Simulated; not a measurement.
**What do other settings change for glassy nearly rigid carbon at 4800 K (160 atoms)?**

Density of this cell: 1.80 g/cm³. The cell holds 160 atoms: 160 C. Cell: a = 12.112 Å, b = 12.112 Å, c = 12.112 Å, α = 90.0°, β = 90.0°, γ = 90.0°. 160 atoms (160 C) placed at random at 1.8 g/cm³, melted at 5500 K for 10 ps at fixed volume with the LCBOP (Los and Fasolino, Phys. Rev. B 68, 024107 (2003)). Snapshot at the end of a hold of 5 ps at 4800 K and fixed volume.

Geometry: as built.

Reference run: Kohn-Sham DFT, PBE, PAW (set soft_2), plane waves, cutoff 420 eV, Γ point, fermi-dirac smearing of 0.05 eV.

```
r.m.s. force component                           : 3.238 eV/Å
pressure                                         : -11.64 GPa
spacing of highest filled and lowest empty level : 0.0478 eV
SCF cycles                                       : 13
time                                             : 54 s on 4 threads of Arm Neoverse V2, shared host
```

Q: Estimate how much each variant changes the results, and its time and memory.
- cutoff 250 eV
- dispersion D4
- accuracy low
- functional r2SCAN (500 eV)
- support functions medium
- spin polarised
- functional PBEsol
- cutoff 350 eV

Each row is set against the plane-wave reference (Kohn-Sham DFT, PBE, PAW (set soft_2), plane waves; r.m.s. force component 3.24 eV/Å). Energies are set beside the reference only for runs with its functional, potentials and electron count. The program adds a Pulay correction for the finite basis to its stress, so pressure follows the cutoff otherwise than in a code without one. Times are for 4 threads of Arm Neoverse V2, shared host. The reference's time includes ELF and grids, which some other runs skip.

| run | Δ force, r.m.s. (meV/Å) | share of r.m.s. force (%) | Δ energy (meV/atom) | Δ pressure (GPa) | cycles | time | host memory (GiB) |
| --- | --- | --- | --- | --- | --- | --- | --- |
| reference | - | - | - | - | 13 | 54 s | 2.4 |
| cutoff 250 eV | 310 | 9.56 | 466 | 4.09 | 13 | 27 s | 1.4 |
| dispersion D4 | 21.9 | 0.675 | - | -1.94 | 13 | 52 s | 2.5 |
| accuracy low | 0.001 | 0 | 0 | 0 | 13 | 49 s | 2.5 |
| functional r2SCAN (500 eV) | 138 | 4.27 | - | -2.73 | 13 | 1.7 min | 4.9 |
| support functions medium | 2.07 | 0.0638 | -3.59 | -0.0203 | 23 | 3.6 min | 2.9 |
| spin polarised | 41.4 | 1.28 | -0.360 | 0.0339 | 62 | 5.2 min | 4.2 |
| functional PBEsol | 55.2 | 1.70 | - | -2.66 | 13 | 48 s | 2.5 |
| cutoff 350 eV | 23.1 | 0.713 | 27.7 | 0.0311 | 13 | 40 s | 2.0 |

Accuracy low had no effect here: forces stay within 0.002 meV/Å and the energy within 0.002 meV/atom. Among the changes of functional, dispersion, potentials or spin set against this reference, functional r2SCAN (500 eV) moves the forces most, by 138 meV/Å r.m.s. (4.3 %). Among numerical settings that move the forces the force difference runs from 2.1 meV/Å (support functions medium) to 310 meV/Å (cutoff 250 eV). At 160 atoms the run with support functions medium takes roughly 4.0 times the time of plane waves (whose run also made extra analyses, so the like-for-like ratio is larger), in 23 SCF cycles against 13. Differences between support functions and plane waves include what basis error the plane-wave run still has. 

[Logs are printed without paths, hosts, clocks, repeated set-up lines and the standing remarks that a program may print on its own settings, such as how far it seeks lower states.]

[Hosts, paths, dates, database ids (printed as entryN), source tags and the programs' standing remarks are cut or masked in the printed files.]
